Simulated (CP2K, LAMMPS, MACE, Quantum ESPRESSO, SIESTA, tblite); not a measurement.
# Bulk modulus two ways: amorphous 32Ga2O3-68GeO2 (mol %) (69 atoms), QE, PBE

The cell holds 69 atoms (12 Ga, 13 Ge and 44 O). Recipe: 69 atoms (12 Fe, 13 Ge, 44 O) placed at random at 4.19 g/cm³, melted at 5000 K for 10 ps at fixed volume with the Morse and Coulomb pair potential with partial charges (Pedone, Malavasi, Menziani, Cormack and Segre, J. Phys. Chem. B 110, 11780 (2006)). Quenched from 5000 K to 300 K at 20 K/ps and fixed volume, held 5 ps, then minimised at fixed cell. Then Fe was replaced by Ga and the cell scaled by 1.006 (the potential has no terms for the new elements, so the cell is a start for a DFT relaxation). Then the atoms were relaxed with MACE MP-0b3 medium in the fixed cell.

Calculated with Quantum ESPRESSO 7.5: PBE; plane waves, SSSP efficiency, 70/560 Ry; k-points Γ. The cell is scaled evenly by ±3 % in volume, and MACE MP-0b3 medium relaxes the atoms at each volume before the single point.

| volume (Å³/atom) | energy less the middle row's (meV/atom) | pressure (GPa) |
| --- | --- | --- |
| 13.150 | -6.084 | -1.771 |
| 13.556 | 0.000 | -3.056 |
| 13.963 | 7.421 | -3.523 |

Task: Find the bulk modulus at the middle volume from the pressures and from the energies, and check the printed pressure against the slope of the energy (1 meV/Å³ = 0.16022 GPa).

**Working.**

The step is h = 0.4067 Å³. From pressures: B = −V dP/dV = 13.556 × (-1.771 − (-3.523)) / (2 × 0.4067) = 29.2 GPa.

From energies: B = V d²E/dV² = 13.556 × (-6.084 + (7.421)) / 0.4067² = 109.6 meV/Å³ = 17.6 GPa.

Slope: P = −dE/dV = −(7.421 − (-6.084)) / (2 × 0.4067) = -16.6 meV/Å³ = -2.66 GPa, against -3.06 GPa printed.

The modulus from energies lies 40 % under that from pressures.

A central difference over ±3 % overstates P by about B(1 + B′)(0.03)²/6, some 0.02 GPa for B′ = 4, which is small against the gap found. The atoms follow MACE MP-0b3 medium, so this level's forces do work along the path, which enters the energies but not the printed pressures. A stress printed at a finite cutoff holds the number of plane waves fixed and tends to come out low, which is the sign found here.

Limits: three points, a static cell at zero temperature, the cell shape held; the modulus is that at -3.1 GPa, not at zero pressure.

Measured cost of this study's runs, whether or not they are used above (Ga12Ge13O44, 69 atoms), on shared hosts:

| program | run | level | k-mesh | hardware | runs | wall time |
| --- | --- | --- | --- | --- | --- | --- |
| Quantum ESPRESSO's pw.x | SCF | PBE | 1×1×1 | 1 thread of Intel Xeon 6975P-C (Granite Rapids) | 3 | 11 to 12 min each |

[Hosts, paths, dates, database ids (printed as entryN), source tags and the programs' standing remarks are cut or masked in the printed files.]
